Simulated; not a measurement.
# NiO (Fm-3m): phonons and vibrational spectra

Task: relax NiO (Fm-3m), then find its harmonic phonons.

Method: DFT PBEsol, scalar-relativistic, plane waves, PAW; PAW set soft_1.

Report form: the programs' logs are mostly left out.

### Step 1. The starting structure

Symmetry: Fm-3m, No. 225, cubic system. Conventional cell: a = 4.172 Å, b = 4.172 Å, c = 4.172 Å, α = 90.00°, β = 90.00°, γ = 90.00°. Nearest to Ni lie 6 O at 2.09 Å. Nearest to O lie 6 Ni at 2.09 Å. Farther neighbours and most contacts between anions are not listed.

### Step 2. A magnetic order at the starting cell, 2 atoms

Phonons depend on the magnetic state, so simple orders are compared first, at the starting cell. This run starts ferromagnetic.

File input.yaml:

```yaml
crystal:
  lattice:
    - [0.0, 2.0859016414, 2.0859016414]
    - [2.0859016414, 0.0, 2.0859016414]
    - [2.0859016414, 2.0859016414, 0.0]
  atoms:
    - { symbol: Ni, position: [0.0, 0.0, 0.0], spin: 2.0 }
    - { symbol: O, position: [0.5, 0.5, 0.5], spin: 1.0 }
kpoints:
  mp_grid: { grid: [12, 12, 12] }
hamiltonian:
  xc: pbesol
  pseudopotentials: { kind: paw, paw: { folder: soft_1 }, xc_functional: pbe }
scf:
  occupations: { method: gaussian, width: 0.05 }
  max_iter: 100
output:
  forces: true
  stress: true
  eigenvalues: true
  populations: true
magnetization:
  spin_polarized: true
```

Launch:

```sh
$ dft run input.yaml --threads 4 --pin off --max-ram 10240MiB --backend cpu --events-out ev --progress --plain --runs-dir out
```

Elapsed: 3.2 s, on 4 threads of Arm Neoverse V1, shared host; peak memory 0.3 GiB.

This step gave:

- magnetization: 1.542 μB
- absolute magnetization: 1.547 μB
- site moments: 1.248, 0.2451 μB
- pressure: -6.293 GPa
- volume per atom: 9.076 Å³
- gap on the k-mesh: 0 eV

The cell carries a net spin moment of 1.54 μB and an absolute one of 1.55 μB.

### Step 3. A magnetic order at the starting cell, 4 atoms

Phonons depend on the magnetic state, so simple orders are compared first, at the starting cell. This run starts antiferromagnetic, q = (0.5, 0.5, 0.5).

System of this step: NiO (Fm-3m). It takes space group Fm-3m (No. 225, cubic). Conventional cell: a = 4.172 Å, b = 4.172 Å, c = 4.172 Å, α = 90.00°, β = 90.00°, γ = 90.00°. Ni has 6 O at 2.09 Å nearest. O has 6 Ni at 2.09 Å nearest. Farther neighbours and most contacts between anions are not listed.

input.yaml, the sections that differ from step 2:

```yaml
crystal:
  lattice:
    - [2.0859016414, 0.0, -2.0859016414]
    - [2.0859016414, -2.0859016414, 0.0]
    - [-2.0859016414, -2.0859016414, -4.1718032828]
  atoms:
    - { symbol: Ni, position: [0.0, 0.5, 0.5], spin: -2.0 }
    - { symbol: Ni, position: [0.0, 0.0, 0.0], spin: 2.0 }
    - { symbol: O, position: [0.5, 0.25, 0.75], spin: -1.0 }
    - { symbol: O, position: [0.5, 0.75, 0.25], spin: 1.0 }
# kpoints, hamiltonian, scf, output, magnetization: as in step 2
```

Wall time 12 s (4 threads); peak memory 0.55 GiB; 45 s of CPU time.

At this level the gap is 0.75 eV on the k-mesh of the self-consistent run, which can miss the band edges. The cell carries a net spin moment of 0.00 μB and an absolute one of 2.90 μB, so the moments cancel.

### Step 4. A magnetic order at the starting cell, 4 atoms (run 2)

Phonons depend on the magnetic state, so simple orders are compared first, at the starting cell. This run starts antiferromagnetic, q = (0.5, 0.5, 0).

input.yaml, the sections that differ from step 3:

```yaml
crystal:
  lattice:
    - [2.0859016414, -2.0859016414, 0.0]
    - [-2.0859016414, -2.0859016414, 0.0]
    - [0.0, 0.0, -4.1718032828]
  atoms:
    - { symbol: Ni, position: [0.5, 0.5, 0.5], spin: -2.0 }
    - { symbol: Ni, position: [0.0, 0.0, 0.0], spin: 2.0 }
    - { symbol: O, position: [0.5, 0.5, 0.0], spin: -1.0 }
    - { symbol: O, position: [0.0, 0.0, 0.5], spin: 1.0 }
kpoints:
  mp_grid: { grid: [10, 10, 8] }
# hamiltonian, scf, output, magnetization: as in step 3
```

Wall time 34 s (4 threads); peak memory 0.99 GiB.

The cell carries a net spin moment of 0.00 μB and an absolute one of 2.21 μB, so the moments cancel.

### Step 5. The orders compared

An antiferromagnetic start is carried into the relaxation if it ends more than 3 meV per atom below the ferromagnetic start.

This step gave:

| Item | Value |
| --- | --- |
| start carried on | antiferromagnetic, q = (0.5, 0.5, 0.5) |

Orders, by row:

| starting order | atoms | energy from the first start (meV/atom) | largest moment (μB) | gap on mesh (eV) | net moment of the cell (μB) | order kept |
| --- | --- | --- | --- | --- | --- | --- |
| ferromagnetic | 2 | 0 | 1.25 | 0 | 1.54 | yes |
| antiferromagnetic, q = (0.5, 0.5, 0.5) | 4 | -130.2 | 1.31 | 0.75 | 0 | yes |
| antiferromagnetic, q = (0.5, 0.5, 0) | 4 | 15.4 | 0.98 | 0 | 0 | yes |

The start carried on is the antiferromagnetic, q = (0.5, 0.5, 0.5) one.

### Step 6. Bringing the structure to rest

The cell and atoms are relaxed, since residual forces and stress would shift the frequencies.

File input.yaml:

```yaml
crystal:
  lattice:
    - [2.0859016414, 0.0, -2.0859016414]
    - [2.0859016414, -2.0859016414, 0.0]
    - [-2.0859016414, -2.0859016414, -4.1718032828]
  atoms:
    - { symbol: Ni, position: [0.0, 0.5, 0.5], spin: -1.44 }
    - { symbol: Ni, position: [0.0, 0.0, 0.0], spin: 1.44 }
    - { symbol: O, position: [0.5, 0.25, 0.75] }
    - { symbol: O, position: [0.5, 0.75, 0.25] }
kpoints:
  mp_grid: { grid: [12, 12, 12] }
hamiltonian:
  xc: pbesol
  pseudopotentials: { kind: paw, paw: { folder: soft_1 }, xc_functional: pbe }
scf:
  occupations: { method: gaussian, width: 0.02 }
output:
  forces: true
  stress: true
  eigenvalues: true
  populations: true
  write_density: true
  write_potential: true
  elf: true
  volumetric_format: npy
magnetization:
  spin_polarized: true
relax:
  adjacent_minimum: "off"
  f_tol: 0.005
  max_steps: 80
  cell: { stress_tol: 0.05 }
```

Run time: 34 s. Hardware: 4 threads; peak memory 0.58 GiB; 2.2 min of CPU time.

The steps of the relaxation:

| step | energy less that of the first step (eV) | largest force component (eV/Å) | pressure (GPa) | volume (Å³) |
| --- | --- | --- | --- | --- |
| 1 | 0.0000 | 0.0000 | -7.56 | 36.30 |
| 2 | -0.0263 | 0.0000 | -3.90 | 35.64 |
| 3 | -0.0366 | 0.0000 | 0.27 | 34.96 |
| 4 | -0.0364 | 0.0000 | -0.01 | 35.01 |
| 5* | -0.0329 | 0.0000 | -0.15 | 35.01 |
| 6 | -0.0330 | 0.0000 | 0.00 | 34.98 |
| 7* | -0.0329 | 0.0000 | 0.00 | 34.98 |

Relaxation steps marked * repeat the geometry before them on a plane-wave basis chosen anew for their cell, so energy and pressure can jump there.

The run keeps the 12 symmetry operations that it works with, so distortions that break them were not tested.

| cell as run | before | after | change |
| --- | --- | --- | --- |
| a (Å) | 2.950 | 2.924 | -0.9 % |
| b (Å) | 2.950 | 2.924 | -0.9 % |
| c (Å) | 5.109 | 5.018 | -1.8 % |
| β (°) | 73.22 | 73.06 | -0.2 % |
| volume (Å³/atom) | 9.08 | 8.75 | -3.6 % |

Final coordinates:

```xyz
4
Lattice="2.0673 0.0000 -2.0673 2.0673 -2.0673 0.0000 -2.0394 -2.0394 -4.1067" Properties=species:S:1:pos:R:3 pbc="T T T"
Ni    0.0140   -2.0534   -2.0534
Ni    0.0000    0.0000    0.0000
O     0.0209   -2.0464   -4.1137
O     2.0743   -2.0603   -2.0603
```

Numbers from this step:

| Property | Result |
| --- | --- |
| absolute magnetization | 2.858 μB |
| site moments | -1.290, 1.290, 4.05e-17, -5.60e-17 μB |
| pressure | -0.003743 GPa |
| gap on the k-mesh | 0.7534 eV |
| volume per atom | 8.746 Å³ |
| gap by spin | 0.7534, 0.7534 eV |
| direct gap on mesh | 0.9397 eV |

Spin density in the bc plane at fractional x = 0.000, with atoms of Ni within 0.2 Å of it.

Values in e/Å³, 24 rows by 15 columns, each cell a mean:
```
 3.8  2.5  0.8  0.2  0.0  0.0  0.0  0.0  0.0  0.0  0.0  0.0  0.2  0.8  2.5
 1.1  0.8  0.3  0.1  0.0  0.0  0.0  0.0  0.0  0.0  0.0  0.0  0.1  0.3  0.8
 0.2  0.1  0.1  0.0  0.0  0.0  0.0  0.0  0.0  0.0  0.0  0.0  0.0  0.1  0.1
 0.0  0.0  0.0  0.0  0.0  0.0  0.0  0.0  0.0  0.0  0.0  0.0  0.0  0.0  0.0
 0.0  0.0  0.0  0.0  0.0  0.0  0.0  0.0  0.0  0.0  0.0  0.0  0.0  0.0  0.0
 0.0  0.0  0.0  0.0  0.0  0.0  0.0  0.0  0.0  0.0  0.0  0.0  0.0  0.0  0.0
 0.0  0.0  0.0  0.0  0.0  0.0  0.0  0.0  0.0  0.0  0.0  0.0  0.0  0.0  0.0
 0.0  0.0  0.0  0.0  0.0  0.0  0.0  0.0  0.0  0.0  0.0  0.0  0.0  0.0  0.0
 0.0  0.0  0.0  0.0  0.0  0.0 -0.1 -0.2 -0.2 -0.1  0.0  0.0  0.0  0.0  0.0
 0.0  0.0  0.0  0.0  0.0 -0.1 -0.4 -0.9 -0.9 -0.4 -0.1  0.0  0.0  0.0  0.0
 0.0  0.0  0.0  0.0 -0.1 -0.3 -1.5 -3.2 -3.2 -1.5 -0.3 -0.1  0.0  0.0  0.0
 0.0  0.0  0.0  0.0 -0.1 -0.5 -2.3 -5.2 -5.2 -2.3 -0.5 -0.1  0.0  0.0  0.0
 0.0  0.0  0.0  0.0 -0.1 -0.4 -1.5 -3.4 -3.4 -1.5 -0.4 -0.1  0.0  0.0  0.0
 0.0  0.0  0.0  0.0  0.0 -0.1 -0.5 -1.0 -1.0 -0.5 -0.1  0.0  0.0  0.0  0.0
 0.0  0.0  0.0  0.0  0.0  0.0 -0.1 -0.2 -0.2 -0.1  0.0  0.0  0.0  0.0  0.0
 0.0  0.0  0.0  0.0  0.0  0.0  0.0  0.0  0.0  0.0  0.0  0.0  0.0  0.0  0.0
 0.0  0.0  0.0  0.0  0.0  0.0  0.0  0.0  0.0  0.0  0.0  0.0  0.0  0.0  0.0
 0.0  0.0  0.0  0.0  0.0  0.0  0.0  0.0  0.0  0.0  0.0  0.0  0.0  0.0  0.0
 0.0  0.0  0.0  0.0  0.0  0.0  0.0  0.0  0.0  0.0  0.0  0.0  0.0  0.0  0.0
 0.0  0.0  0.0  0.0  0.0  0.0  0.0  0.0  0.0  0.0  0.0  0.0  0.0  0.0  0.0
 0.2  0.1  0.1  0.0  0.0  0.0  0.0  0.0  0.0  0.0  0.0  0.0  0.0  0.1  0.1
 1.0  0.7  0.2  0.1  0.0  0.0  0.0  0.0  0.0  0.0  0.0  0.0  0.1  0.3  0.7
 3.6  2.4  0.8  0.1  0.0  0.0  0.0  0.0  0.0  0.0  0.0  0.0  0.2  0.7  2.4
 5.7  3.8  1.2  0.2  0.0  0.0  0.0  0.0  0.0  0.0  0.0  0.0  0.2  1.2  3.8
```
Columns run along b (2.9 Å), rows up along c (5.0 Å). Atoms in or near the plane, at fractional coordinates: Ni at (0.50, 0.50), Ni at (0.00, 0.00).

Electrostatic potential energy in the bc plane at fractional x = 0.000, with atoms of Ni within 0.2 Å of it. With pseudopotentials it is smooth inside the atoms' cores, unlike the true potential.

Ten even steps from '_' (-11 eV) to '@' (23 eV):
```
@@@@==__..++########++..__==@@
**==..__--**##%%%%##**--__..==
______..++####%%%%####++..____
__..::++**##%%%%%%%%####++::..
++++**######%%%%%%%%######**++
##########%%##################
####%%########################
%%%%%%####****++++****####%%%%
%%%%####**==..____..==**####%%
%%%%##**--____________--**##%%
%%####++..__::++++::__..++####
%%####--__..##@@@@##..__--####
%%##**--__::@@@@@@@@::__--**##
%%####--__..##@@@@##..__--####
%%####++..__::++++::__..++####
%%%%##**--____________--**##%%
%%%%####**==..____..==**####%%
%%%%%%####****++++****####%%%%
##########################%%##
####################%%########
++++**######%%%%%%%%######**++
__..::++####%%%%%%%%##**++::..
______..++####%%%%####++..____
**==..__--**##%%%%##**--__..==
@@@@==__..++########++..__==@@
@@@@++____++########++____++@@
```
Columns run along b (2.9 Å; values clipped at the 3rd and 97th percentile), rows up along c (5.0 Å). Atoms in or near the plane, at fractional coordinates: Ni at (0.50, 0.50), Ni at (0.00, 0.00).

ELF in the bc plane at fractional x = 0.000, with atoms of Ni within 0.2 Å of it. It is the smooth field of the valence electrons, not physical close to the nuclei.

Values, 24 rows by 15 columns, each cell a mean:
```
0.95 0.90 0.63 0.32 0.20 0.12 0.09 0.09 0.09 0.09 0.12 0.19 0.32 0.63 0.91
0.69 0.61 0.40 0.25 0.16 0.11 0.10 0.11 0.12 0.10 0.11 0.16 0.25 0.40 0.61
0.34 0.30 0.24 0.18 0.12 0.10 0.12 0.15 0.14 0.13 0.10 0.12 0.18 0.24 0.30
0.19 0.18 0.15 0.12 0.10 0.11 0.14 0.16 0.16 0.14 0.11 0.10 0.12 0.15 0.18
0.12 0.12 0.10 0.09 0.09 0.10 0.13 0.15 0.15 0.13 0.10 0.09 0.09 0.10 0.12
0.12 0.11 0.10 0.09 0.08 0.09 0.11 0.12 0.12 0.11 0.09 0.09 0.09 0.10 0.11
0.15 0.14 0.11 0.10 0.09 0.09 0.11 0.12 0.12 0.11 0.10 0.09 0.09 0.11 0.14
0.16 0.15 0.12 0.10 0.10 0.13 0.16 0.18 0.18 0.16 0.13 0.10 0.10 0.12 0.15
0.15 0.14 0.11 0.11 0.14 0.20 0.26 0.32 0.32 0.26 0.20 0.14 0.11 0.11 0.14
0.12 0.11 0.10 0.13 0.20 0.30 0.49 0.65 0.64 0.49 0.30 0.20 0.13 0.10 0.11
0.09 0.09 0.10 0.15 0.24 0.45 0.78 0.92 0.93 0.78 0.45 0.24 0.15 0.10 0.09
0.08 0.09 0.10 0.17 0.26 0.54 0.89 0.97 0.97 0.89 0.54 0.26 0.17 0.10 0.09
0.09 0.09 0.10 0.15 0.24 0.46 0.80 0.95 0.94 0.80 0.46 0.24 0.15 0.10 0.09
0.12 0.11 0.10 0.13 0.20 0.31 0.51 0.67 0.67 0.51 0.31 0.20 0.13 0.10 0.11
0.15 0.14 0.11 0.11 0.15 0.20 0.27 0.33 0.33 0.27 0.21 0.15 0.11 0.11 0.14
0.16 0.15 0.12 0.10 0.11 0.14 0.17 0.19 0.18 0.17 0.14 0.10 0.10 0.12 0.15
0.15 0.14 0.11 0.09 0.09 0.10 0.11 0.12 0.12 0.11 0.10 0.09 0.10 0.11 0.14
0.12 0.11 0.10 0.09 0.09 0.09 0.11 0.12 0.12 0.11 0.09 0.08 0.09 0.10 0.11
0.12 0.11 0.10 0.09 0.09 0.10 0.12 0.14 0.14 0.12 0.10 0.09 0.09 0.10 0.11
0.18 0.17 0.15 0.12 0.10 0.11 0.14 0.16 0.16 0.14 0.11 0.10 0.12 0.15 0.17
0.33 0.29 0.23 0.17 0.12 0.10 0.13 0.15 0.15 0.13 0.10 0.12 0.17 0.23 0.29
0.67 0.58 0.39 0.24 0.16 0.11 0.11 0.12 0.12 0.11 0.11 0.16 0.24 0.39 0.58
0.93 0.89 0.62 0.32 0.19 0.12 0.09 0.09 0.09 0.09 0.12 0.19 0.32 0.62 0.88
0.97 0.96 0.74 0.37 0.21 0.13 0.09 0.08 0.08 0.09 0.13 0.21 0.37 0.74 0.96
```
Columns run along b (2.9 Å), rows up along c (5.0 Å). Atoms in or near the plane, at fractional coordinates: Ni at (0.50, 0.50), Ni at (0.00, 0.00).

In this step the volume went from 9.08 to 8.75 Å³/atom.

### Step 7. Relaxing to small forces for the phonons

Phonons need a cell at rest on their own settings, so the relaxation is repeated with tight tolerances on forces and stress, using the mesh and the filling of the phonon run that follows.

input.yaml, the sections that differ from step 6:

```yaml
crystal:
  lattice:
    - [2.0673069892, 0.0, -2.0673069892]
    - [2.0673069892, -2.0673069892, 0.0]
    - [-2.0394028253, -2.0394028253, -4.1067098145]
  atoms:
    - { symbol: Ni, position: [0.0, 0.5, 0.5], spin: -1.42 }
    - { symbol: Ni, position: [0.0, 0.0, 0.0], spin: 1.42 }
    - { symbol: O, position: [0.5, 0.25, 0.75] }
    - { symbol: O, position: [0.5, 0.75, 0.25] }
output:
  forces: true
  stress: true
  eigenvalues: true
  populations: true
relax:
  adjacent_minimum: "off"
  f_tol: 0.001
  max_steps: 60
  cell: { stress_tol: 0.01 }
# kpoints, hamiltonian, scf, magnetization: as in step 6
```

The job ended after 11 s (4 threads; peak memory 0.57 GiB; 40 s of CPU time).

Little changed from the start: no atom moved by 0.005 Å and no cell edge by 0.1 %.

Numbers from this step:

```yaml
site_moments: -1.290, 1.290, 1.45e-17, -2.38e-17 μB
pressure: -0.003717 GPa
```

The forces vanish by symmetry and the pressure is -0.004 GPa, within the tolerances set. The cell now holds 8.75 Å³/atom. Within 0.01 Å the structure now has space group R-3m, not the Fm-3m of the start.

### Step 8. Zone-centre response

The zone centre is the only wavevector solved here; it holds the modes that light can see, as far as symmetry allows. The response to a homogeneous field gives the Born charges and the dielectric tensor, and its change with displacement the Raman tensors.

Edit input.yaml of step 7 so:

```diff
@@ -18,4 +18,2 @@
 output:
-  forces: true
-  stress: true
   eigenvalues: true
@@ -24,6 +22,6 @@
   spin_polarized: true
-relax:
-  adjacent_minimum: "off"
-  f_tol: 0.001
-  max_steps: 60
-  cell: { stress_tol: 0.01 }
+phonons:
+  method: dfpt
+  dielectric: true
+  rigid_motions: translations
+  raman: true
```

Run time: 10 min. Hardware: 4 threads; peak memory 9.7 GiB.

The run ended with an error after its SCF cycle had converged; no result of it is taken.

The program's message: “the Raman tensors are formed inside the basis in which the response to a homogeneous field is solved, and the run solved that on kpoints.mp_grid: memory limit exceeded: the `dfpt response` phase needs …”

### Step 9. Zone-centre response

The zone centre is the only wavevector solved here; it holds the modes that light can see, as far as symmetry allows. The response to a homogeneous field gives the Born charges and the dielectric tensor.

Edit input.yaml of step 8 so:

```diff
@@ -26,2 +26 @@
   rigid_motions: translations
-  raman: true
```

It took 6.3 min on 4 threads; peak memory 5.2 GiB.

This step gave:

```yaml
absolute_magnetization: 2.860 μB
site_moments: -1.290, 1.290, 1.54e-16, -1.33e-16 μB
sum_rule_residual_before_enforcement: 7.59e-5 eV/Å²
miss_of_the_charge_sum_rule: 0.001291 e
estimated_error_of_the_dielectric_tensor: 0.07150
estimated_error_of_the_born_charges: 0.01914 e
highest_optical_mode_at_the_zone_centre_no_lo_to_term: 431.4 cm⁻¹
lowest_optical_zone_centre_mode: 190.7 cm⁻¹
mean_high_frequency_dielectric_constant: 22.25
largest_born_charge_third_of_the_trace: 2.318 e
mean_static_dielectric_constant: 32.23
top_of_the_zone_centre_spectrum_with_the_field: 431.4 cm⁻¹
```

Before it was imposed, the acoustic sum rule was missed by 7.6e-5 eV/Å² and the charge sum rule by 0.0013 e. Small misses are needed for a sound result but don't prove that mesh and cutoff are converged. The lowest optical mode is real, 191 cm⁻¹.

### Step 10. Another isotope, element Ni, natural mass 58.6934 amu

An isotope changes the mass and not the force constants, so no new electronic calculation is needed; the shifts show which modes move this element.

The same force constants with the mass of Ni changed from 58.693 to 63.928 u (phonopy, no LO-TO term). Both lists are sorted by frequency; levels can cross, so a row need not hold one and the same mode. Modes under 3 cm⁻¹ are left out. Isotope shifts, by row:

| q | rank | natural mass (cm⁻¹) | changed mass (cm⁻¹) |
| --- | --- | --- | --- |
| 0 0 0 | 4 | 190.7 | 182.8 |
| 0 0 0 | 5 | 190.7 | 182.8 |
| 0 0 0 | 6 | 272.9 | 265.4 |
| 0 0 0 | 7 | 272.9 | 272.9 |
| 0 0 0 | 8 | 277 | 272.9 |
| 0 0 0 | 9 | 321.3 | 318.5 |
| 0 0 0 | 10 | 371.7 | 368.5 |
| 0 0 0 | 11 | 371.7 | 368.5 |
| 0 0 0 | 12 | 431.4 | 431.4 |

A mode of this element alone would shift by -4.18 %. The highest zone-centre frequency without the field goes from 431.4 to 431.4 cm⁻¹ (+0.0 %). The product of the frequency ratios over all optical modes at Γ is 0.857; the product rule, (m/m′)^(3k/2) (M′/M)^(3/2) with k = 2 such atoms and M the mass of the cell, gives 0.857.

### Step 11. Another isotope, element O, natural mass 15.999 amu

The same for O, from 16.00 to 18.00 u.

The same force constants with the mass of O changed from 15.999 to 17.999 u (phonopy, no LO-TO term). Both lists are sorted by frequency; levels can cross, so a row need not hold one and the same mode. Modes under 3 cm⁻¹ are left out. Isotope shifts, by row:

| q | rank | natural mass (cm⁻¹) | changed mass (cm⁻¹) |
| --- | --- | --- | --- |
| 0 0 0 | 4 | 190.7 | 190.7 |
| 0 0 0 | 5 | 190.7 | 190.7 |
| 0 0 0 | 6 | 272.9 | 257.3 |
| 0 0 0 | 7 | 272.9 | 257.3 |
| 0 0 0 | 8 | 277 | 277 |
| 0 0 0 | 9 | 321.3 | 306.9 |
| 0 0 0 | 10 | 371.7 | 355.1 |
| 0 0 0 | 11 | 371.7 | 355.1 |
| 0 0 0 | 12 | 431.4 | 406.8 |

A mode of this element alone would shift by -5.72 %. The highest zone-centre frequency without the field goes from 431.4 to 406.8 cm⁻¹ (-5.7 %). The product of the frequency ratios over all optical modes at Γ is 0.731; the product rule, (m/m′)^(3k/2) (M′/M)^(3/2) with k = 2 such atoms and M the mass of the cell, gives 0.731.

### Step 12. What came out

```json
{
 "space group after relaxation (within 0.01 Å)": "R-3m",
 "volume per atom": "8.75 Å³",
 "gap on the k-mesh": "0.753 eV",
 "highest optical mode at the zone centre (no LO-TO term)": "431 cm⁻¹",
 "top of the zone-centre spectrum with the field": "431 cm⁻¹",
 "lowest optical zone-centre mode": "191 cm⁻¹",
 "mean high-frequency dielectric constant": "22.2",
 "mean static dielectric constant": "32.2",
 "largest Born charge (third of the trace)": "2.32 e",
 "imaginary modes at Γ (the only wavevector solved)": "none",
 "net magnetic moment of the cell as run": "0 μB"
}
```

What this shows: No mode at the zone centre of the cell as run is imaginary. Without the field, the optical modes at Γ span 191 to 431 cm⁻¹. No dispersion was computed. The macroscopic field leaves the top of the zone-centre spectrum where it is. Lattice motion raises the mean dielectric constant from 22.25 to 32.23. The strongest infrared line is at 372 cm⁻¹. The magnetic order is imposed (antiferromagnetic, q = (0.5, 0.5, 0.5), in the reciprocal basis of the primitive cell) and the runs use its cell of 4 atoms, a multiple of the chemical cell, so that Γ here also holds zone-boundary modes of the chemical cell; it can lower the symmetry of the database entry. The magnetic state is the one that the run reached from its starting moments; a lower one was not ruled out. The PAW files were made for PBE and serve the other functionals too. These are harmonic frequencies at zero temperature: anharmonic shifts, linewidths and thermal expansion are left out.

[Logs are printed without paths, hosts, clocks, repeated set-up lines and the standing remarks that a program may print on its own settings, such as how far it seeks lower states.]

[Hosts, paths, dates, database ids (printed as entryN), source tags and the programs' standing remarks are cut or masked in the printed files.]
